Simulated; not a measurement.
# Magnetic state of FePt (Tetraferroplatinum) from several starts

Aim: find out whether FePt (Tetraferroplatinum) carries moments, and which collinear order costs least.

Program: an electronic-structure code. Level of theory: PBEsol; plane-wave spin-polarised DFT, collinear, PAW, self-consistent single point; PAW set soft_1. Results are calculated unless marked as measured.

Report form: the programs' logs are mostly left out.

## (1) The starting structure

It takes space group P4/mmm (No. 123, tetragonal). Conventional cell: a = 2.724 Å, b = 2.724 Å, c = 3.720 Å, α = 90.00°, β = 90.00°, γ = 90.00°. Nearest to Fe lie 8 Pt at 2.68 Å and 4 Fe at 2.72 Å. Nearest to Pt lie 8 Fe at 2.68 Å and 4 Pt at 2.72 Å. Farther neighbours are not listed.

## (2) Start 1: ferro +

The density is converged from the given moments; the state reached depends on that start.

All moments start parallel, the simplest order.

The input, input.yaml:

```yaml
crystal:
  lattice:
    - [2.7235, 0.0, 0.0]
    - [0.0, 2.7235, 0.0]
    - [0.0, 0.0, 3.72]
  atoms:
    - { symbol: Fe, position: [0.0, 0.0, 0.0], spin: 2.8 }
    - { symbol: Pt, position: [0.5, 0.5, 0.5] }
magnetization:
  spin_polarized: true
kpoints:
  mp_grid: { grid: [14, 14, 10] }
hamiltonian:
  xc: pbesol
  pseudopotentials: { kind: paw, paw: { folder: soft_1 }, xc_functional: pbe }
scf:
  occupations: { method: fermi_dirac, width: 0.1 }
  lower_state_search: "off"
checkpoint:
  write: ground.run
  compress: false
  write_wavefunctions: false
  write_every: 100000
```

On the command line:

```
dft run input.yaml --threads 4 --pin off --max-ram 8192MiB --backend cpu --events-out ev --progress --plain --runs-dir out
```

Run time: 5.5 s. Hardware: 4 threads of Arm Neoverse V1, shared host; peak memory 0.45 GiB.

Site moment by atom:

```csv
atom,site moment (μB)
Fe1,2.95
Pt2,0.38
```

The run ends ferromagnetic, with moments up to 2.95 μB.

## (3) Start 2: antiferro q=(1/2,1/2,0) +−

Wavevectors q are in fractions of the reciprocal vectors of the first cell as typed.

Opposed moments come next; the k mesh has the same density, so that energies compare.

This order needs a doubled cell of 4 atoms.

input.yaml, the sections that differ from step 2:

```yaml
crystal:
  lattice:
    - [5.447, 0.0, 0.0]
    - [2.7235, 2.7235, 0.0]
    - [0.0, 0.0, 3.72]
  atoms:
    - { symbol: Fe, position: [0.0, 0.0, 0.0], spin: 2.8 }
    - { symbol: Fe, position: [0.5, 0.0, 0.0], spin: -2.8 }
    - { symbol: Pt, position: [0.0, 0.5, 0.5] }
    - { symbol: Pt, position: [0.5, 0.5, 0.5] }
kpoints:
  mp_grid: { grid: [7, 14, 10] }
# magnetization, hamiltonian, scf, checkpoint: as in step 2
```

The job ended after 8.3 s (4 threads; peak memory 0.6 GiB; 32 s of CPU time).

Site moment by atom:

```csv
atom,site moment (μB)
Fe1,2.71
Fe2,-2.71
Pt3,0.00
Pt4,0.00
```

The run ends antiferromagnetic, with moments up to 2.71 μB, 126 meV an atom above the first run in free energy.

## (4) Order 3, typed as antiferro q=(0,1/2,1/2) +−

A self-consistent run from these starting moments shows which magnetic state they lead to.

The cell is doubled to 4 atoms to hold this order.

This run holds the same structure in another cell (a 5.447 → 2.724 Å, b 3.852 → 5.447 Å, c 3.720 → 4.610 Å, α 90.0 → 53.8°, γ 45.0 → 90.0°).

input.yaml, the sections that differ from step 3:

```yaml
crystal:
  lattice:
    - [2.7235, 0.0, 0.0]
    - [0.0, 5.447, 0.0]
    - [0.0, 2.7235, 3.72]
  atoms:
    - { symbol: Fe, position: [0.0, 0.0, 0.0], spin: 2.8 }
    - { symbol: Fe, position: [0.0, 0.5, 0.0], spin: -2.8 }
    - { symbol: Pt, position: [0.5, 0.0, 0.5] }
    - { symbol: Pt, position: [0.5, 0.5, 0.5] }
kpoints:
  mp_grid: { grid: [14, 10, 10] }
# magnetization, hamiltonian, scf, checkpoint: as in step 3
```

Elapsed: 15 s, on 4 threads; peak memory 0.88 GiB.

Site moment by atom:

```csv
atom,site moment (μB)
Fe1,2.90
Fe2,-2.90
Pt3,0.00
Pt4,0.00
```

The run ends antiferromagnetic, with moments up to 2.90 μB, 91.0 meV an atom above the first run in free energy.

## (5) Start 4: antiferro q=(0,0,1/2) +−

This order needs a doubled cell of 4 atoms.

This run holds the same structure in another cell (b 5.447 → 2.724 Å, c 4.610 → 7.440 Å, α 53.8 → 90.0°).

input.yaml, the sections that differ from step 4:

```yaml
crystal:
  lattice:
    - [2.7235, 0.0, 0.0]
    - [0.0, 2.7235, 0.0]
    - [0.0, 0.0, 7.44]
  atoms:
    - { symbol: Fe, position: [0.0, 0.0, 0.0], spin: 2.8 }
    - { symbol: Fe, position: [0.0, 0.0, 0.5], spin: -2.8 }
    - { symbol: Pt, position: [0.5, 0.5, 0.25] }
    - { symbol: Pt, position: [0.5, 0.5, 0.75] }
kpoints:
  mp_grid: { grid: [14, 14, 5] }
# magnetization, hamiltonian, scf, checkpoint: as in step 4
```

It took 6.4 s on 4 threads; peak memory 0.57 GiB; 24 s of CPU time.

The run ends antiferromagnetic, with moments up to 2.93 μB, 4.14 meV an atom below the first run in free energy.

## (6) Run 5 (antiferro q=(1/2,1/2,1/2) +−)

The cell is doubled to 4 atoms to hold this order.

This run holds the same structure in another cell (a 2.724 → 5.447 Å, b 2.724 → 3.852 Å, c 7.440 → 4.610 Å, α 90.0 → 65.3°, β 90.0 → 53.8°, γ 90.0 → 45.0°).

input.yaml, the sections that differ from step 5:

```yaml
crystal:
  lattice:
    - [5.447, 0.0, 0.0]
    - [2.7235, 2.7235, 0.0]
    - [2.7235, 0.0, 3.72]
  atoms:
    - { symbol: Fe, position: [0.0, 0.0, 0.0], spin: 2.8 }
    - { symbol: Fe, position: [0.5, 0.0, 0.0], spin: -2.8 }
    - { symbol: Pt, position: [0.75, 0.5, 0.5] }
    - { symbol: Pt, position: [0.25, 0.5, 0.5] }
kpoints:
  mp_grid: { grid: [14, 14, 14] }
# magnetization, hamiltonian, scf, checkpoint: as in step 5
```

It took 19 s on 4 threads; peak memory 0.88 GiB; 74 s of CPU time.

The run ends antiferromagnetic, with moments up to 2.91 μB, 20.0 meV an atom above the first run in free energy.

## (7) Energies of the orders

Lowest of the starts tried; no proof of the ground state. Ranking, by row:

```csv
typed order,final state,order kept,energy over the lowest (meV an atom),energy (meV a magnetic atom),largest moment (μB),net moment (μB a cell),atoms
"antiferro q=(0,0,1/2) +-",antiferromagnetic,yes,0,0,2.934,0,4
ferro +,ferromagnetic,yes,4.139,8.277,2.949,3.286,2
"antiferro q=(1/2,1/2,1/2) +-",antiferromagnetic,yes,24.1,48.19,2.905,0,4
"antiferro q=(0,1/2,1/2) +-",antiferromagnetic,yes,95.18,190.4,2.902,0,4
"antiferro q=(1/2,1/2,0) +-",antiferromagnetic,yes,130.5,261,2.715,0,4
```

## (8) Do the couplings give these energies?

Couplings from a run on the lowest state (constrained moments), for some of the shells:

```csv
pair,distance (Å),mean J (meV),range within the shell (meV)
Fe–Fe,2.72,21.6,0
Fe–Fe,3.72,13.8,0
Fe–Fe,3.85,1.73,0
Fe–Fe,4.61,4.32,0
Fe–Fe,5.35,-7.96,0
Fe–Fe,5.45,-6.92,0
Fe–Fe,6.09,1.69,0
Fe–Fe,6.60,0.820,0
Fe–Fe,8.17,2.63,0
```

With E = −Σ J e·e over ordered pairs, summed pair by pair out to 11.16 Å, the orders cost (meV a magnetic atom):

```csv
typed order,self-consistent,from the couplings
"antiferro q=(0,0,1/2) +-",0.0,0.0
ferro +,8.3,-3.4
"antiferro q=(1/2,1/2,1/2) +-",48.2,171.7
"antiferro q=(0,1/2,1/2) +-",190.4,214.3
"antiferro q=(1/2,1/2,0) +-",261.0,298.6
```

## (9) Results

```json
{
 "lowest state found": "antiferromagnetic (typed antiferro q=(0,0,1/2) +−)",
 "largest site moment in that state": "2.93 μB",
 "net moment a cell in that state": "0 μB",
 "next state": "ferromagnetic, 8.28 meV a magnetic atom higher"
}
```

**Reading.** Of the runs that finished, the antiferromagnetic state from the start «antiferro q=(0,0,1/2) +−» lies lowest, with moments up to 2.93 μB, 8.3 meV a magnetic atom below the next, a ferromagnetic state. A coupling run on the lowest state with moments reads a negative rotation (-15 meV a cell at q = (0.00, 0.29, 0.00) of its cell, a point of a coarse mesh), so another order, collinear or not, may lie lower; for orders in the ranking the self-consistent energies outweigh this reading. The couplings rank the orders otherwise than the self-consistent runs; why was not tested. These are free energies at a smearing of 0.1 eV.

**Limits.** The k meshes of the cells are not all equivalent, which blurs small differences. Only free energies at a smearing of 0.1 eV are compared; with states at the Fermi level the differences shift at zero width. Only the starts of this study were tried; further patterns, canted and longer-period orders are not in the ranking. The cell is a database entry; whether it is the phase that this substance takes at low temperature was not checked, so the results belong to this structure alone. The program's own search for lower states was off in the run that this rests on.

[Logs and program files are shortened in this print: banners, set-up blocks, solver, clock and traceback lines can be left out without a mark of their own.]

[Logs are printed without paths, hosts, clocks, repeated set-up lines and the standing remarks that a program may print on its own settings, such as how far it seeks lower states.]

[Hosts, paths, dates, database ids (printed as entryN), source tags and the programs' standing remarks are cut or masked in the printed files.]

[Where a cell is said to come from a database of computed structures, the database is the Materials Project.]
